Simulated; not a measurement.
# Collinear magnetic orders of MnAs, part 2 of 2

Aim: find out whether MnAs carries moments, and which collinear order costs least.

Plane-wave spin-polarised DFT; first run at PBE; each input names its own settings.

So far, largest site moment (μB): step 2 (order 1, typed as ferro ++) 3.15; step 3 (start 2: antiferro +−) 2.98; step 4 (run 3 (antiferro q=(0,0,1/2) +−+−)) 3.06.

The database entry behind the starting cell differs from later determinations by our own check (0.1 to 0.3 % short, probably kX units), so it need not match the best structure at ambient conditions.

## (5) Order 4, typed as antiferro q=(0,1/2,0) +−+−

Level of this step: PBE; plane-wave spin-polarised DFT, collinear, PAW, self-consistent single point; PAW set soft_1.

The density is converged from the given moments; the state reached depends on that start.

This order needs a doubled cell of 8 atoms.

This run holds the same structure in another cell (b 3.710 → 7.420 Å, c 11.382 → 5.691 Å).

Contents of input.yaml:

```yaml
crystal:
  lattice:
    - [3.71, 0.0, 0.0]
    - [-3.71, 6.425908496, 0.0]
    - [0.0, 0.0, 5.691]
  atoms:
    - { symbol: Mn, position: [0.0, 0.0, 0.0], spin: 3.5 }
    - { symbol: Mn, position: [0.0, 0.5, 0.0], spin: -3.5 }
    - { symbol: Mn, position: [0.0, 0.0, 0.5], spin: 3.5 }
    - { symbol: Mn, position: [0.0, 0.5, 0.5], spin: -3.5 }
    - { symbol: As, position: [0.3333333333, 0.3333333334, 0.25] }
    - { symbol: As, position: [0.3333333333, 0.8333333333, 0.25] }
    - { symbol: As, position: [0.6666666667, 0.1666666666, 0.75] }
    - { symbol: As, position: [0.6666666667, 0.6666666666, 0.75] }
magnetization:
  spin_polarized: true
kpoints:
  mp_grid: { grid: [10, 5, 6] }
hamiltonian:
  xc: pbe
  pseudopotentials: { kind: paw, paw: { folder: soft_1 } }
scf:
  occupations: { method: fermi_dirac, width: 0.05 }
  lower_state_search: "off"
checkpoint:
  write: ground.run
  compress: false
  write_wavefunctions: false
  write_every: 100000
```

On the command line:

```sh
dft run input.yaml --threads 4 --pin off --max-ram 8192MiB --backend cpu --events-out ev --progress --plain --runs-dir out
```

Numbers of over 12 decimals in the logs are rounded to 6 here.

The log of the run:

```text
[...]
Crystal: 8 atoms, lattice volume = 135.674 Å³
Basis set: ecut = 420 eV, 2675 PW (Γ)
Bands: 81, of which v1, the nominal top of the filled ones, is band 60 counted from 1 (59 counted from 0)
Symmetry: 8 space group operations
[...]
k-points: 72 of 300
[...]
Starting moments: Σ|m| = 14 μB on 4 of 8 sites
[...]
Per-site moments (μB) at R_I (Å): [(2.985872, 1.060715), (-2.985866, 1.060715), (2.985872, 1.060715), (-2.985866, 1.060715), (0.022370, 1.060715), (-0.022372, 1.060715), (-0.022372, 1.060715), (0.022370, 1.060715)]
Free energy (F): -35021.346200 eV
[...]
Internal energy: -35021.298661 eV  (E = F + TS)
E sigma→0 (E₀):  -35021.322430 eV
Entropy (-TS):   -0.047539 eV (-5.942 meV/atom)
Fermi energy:    12.752512 eV
[...]
[key lines of the parts left out:]
SCF converged after 14 iterations
Magnetization: 0.0000 μB (60.0000 up, 60.0000 down)
```

Wall time 28 s (4 threads of Intel Xeon 6975P-C (Granite Rapids), shared host); peak memory 1.3 GiB.

The run ends antiferromagnetic, with moments up to 2.99 μB, 33.0 meV an atom above the first run in free energy.

## (6) Start 5: antiferro q=(0,1/2,0) +−−+

The density is converged from the given moments; the state reached depends on that start.

This order needs a doubled cell of 8 atoms.

Changes to input.yaml since step 5:

```diff
@@ -8,4 +8,4 @@
     - { symbol: Mn, position: [0.0, 0.5, 0.0], spin: -3.5 }
-    - { symbol: Mn, position: [0.0, 0.0, 0.5], spin: 3.5 }
-    - { symbol: Mn, position: [0.0, 0.5, 0.5], spin: -3.5 }
+    - { symbol: Mn, position: [0.0, 0.0, 0.5], spin: -3.5 }
+    - { symbol: Mn, position: [0.0, 0.5, 0.5], spin: 3.5 }
     - { symbol: As, position: [0.3333333333, 0.3333333334, 0.25] }
```

The log of the run:

```text
[...]
Crystal: 8 atoms, lattice volume = 135.674 Å³
Basis set: ecut = 420 eV, 2675 PW (Γ)
Bands: 81, of which v1, the nominal top of the filled ones, is band 60 counted from 1 (59 counted from 0)
Symmetry: 8 space group operations
[...]
k-points: 72 of 300
[...]
Starting moments: Σ|m| = 14 μB on 4 of 8 sites
[...]
Per-site moments (μB) at R_I (Å): [(3.115147, 1.060715), (-3.115147, 1.060715), (-3.115147, 1.060715), (3.115147, 1.060715), (1.9412652107160603e-16, 1.060715), (-8.944373890720775e-18, 1.060715), (-1.898328837940805e-16, 1.060715), (3.2003754841114127e-16, 1.060715)]
Free energy (F): -35021.251441 eV
[...]
Internal energy: -35021.203473 eV  (E = F + TS)
E sigma→0 (E₀):  -35021.227457 eV
Entropy (-TS):   -0.047968 eV (-5.996 meV/atom)
Fermi energy:    12.877353 eV
[...]
[key lines of the parts left out:]
SCF converged after 12 iterations
Magnetization: 0.0000 μB (60.0000 up, 60.0000 down)
```

Elapsed: 12 s, on 4 threads; peak memory 1.2 GiB; 47 s of CPU time.

The run ends antiferromagnetic, with moments up to 3.12 μB, 44.8 meV an atom above the first run in free energy.

## (7) Ranking

Lowest of the starts tried; no proof of the ground state. Ranking, by row:

```csv
typed order,final state,order kept,energy over the lowest (meV an atom),energy (meV a magnetic atom),largest moment (μB),net moment (μB a cell),atoms
ferro ++,ferromagnetic,yes,0,0,3.148,6.266,4
"antiferro q=(0,0,1/2) +-+-",antiferromagnetic,yes,6.158,12.32,3.063,0,8
"antiferro q=(0,1/2,0) +-+-",antiferromagnetic,yes,32.97,65.93,2.986,0,8
antiferro +-,antiferromagnetic,yes,33.1,66.21,2.984,0,4
"antiferro q=(0,1/2,0) +--+",antiferromagnetic,yes,44.81,89.62,3.115,0,8
```

## (8) Do the couplings give these energies?

Couplings from a run on the lowest state (constrained moments), the nearest shells, then any above a tenth of the largest J:

```csv
pair,distance (Å),mean J (meV),range within the shell (meV)
Mn–Mn,2.85,32.5,0
Mn–Mn,3.71,6.43,0
Mn–Mn,4.68,-1.84,0
Mn–Mn,5.69,-5.00,0
Mn–Mn,6.43,-1.20,0
Mn–Mn,6.79,-0.978,0
Mn–Mn,7.03,1.54,0
Mn–Mn,7.42,0.692,0
```

With E = −Σ J e·e over ordered pairs, summed pair by pair out to 11.35 Å, the orders cost (meV a magnetic atom):

```csv
typed order,self-consistent,from the couplings
ferro ++,0.0,0.0
"antiferro q=(0,0,1/2) +-+-",12.3,61.8
"antiferro q=(0,1/2,0) +-+-",65.9,53.3
antiferro +-,66.2,120.6
"antiferro q=(0,1/2,0) +--+",89.6,161.4
```

## (9) Results

| Quantity | Value |
| --- | --- |
| lowest state found | ferromagnetic (typed ferro ++) |
| largest site moment in that state | 3.15 μB |
| net moment a cell in that state | 6.27 μB |
| next state | antiferromagnetic, 12.3 meV a magnetic atom higher |

**Reading.** Of the runs that finished, the ferromagnetic state from the start «ferro ++» lies lowest, with moments up to 3.15 μB, 12 meV a magnetic atom below the next, an antiferromagnetic state. The moments on Mn change by no more than 6 % between the orders, so they keep their size. The couplings rank the orders otherwise than the self-consistent runs; why was not tested.

**Limits.** Only free energies at a smearing of 0.05 eV are compared; with states at the Fermi level the differences shift at zero width. Only 5 distinct end states were reached, which is no proof of the ground state: further patterns and wavevectors are not in the ranking. Computed site moments are spin alone, and a bulk measurement is set against the net moment of the parallel state; measured ones hold the orbital part as well. The cell is a database entry; whether it is the phase that this substance takes at low temperature was not checked, so the results belong to this structure alone. The program's own search for lower states was off in the run that this rests on.

Computed beside measured:

```
                                     quantity  measured            PBE
moment (net of the parallel state, a Mn) (μB)       3.4  3.13 (-7.9 %)
```

Measured values from arxiv:2408.07781 (2024).

**Verdict.** The moment is off by -7.9 %. No cell relaxation is part of this session.

[Logs and program files are shortened in this print: banners, set-up blocks, solver, clock and traceback lines can be left out without a mark of their own.]

[Logs are printed without paths, hosts, clocks, repeated set-up lines and the standing remarks that a program may print on its own settings, such as how far it seeks lower states.]

[Hosts, paths, dates, database ids (printed as entryN), source tags and the programs' standing remarks are cut or masked in the printed files.]

[Where a cell is said to come from a database of computed structures, the database is the Materials Project.]
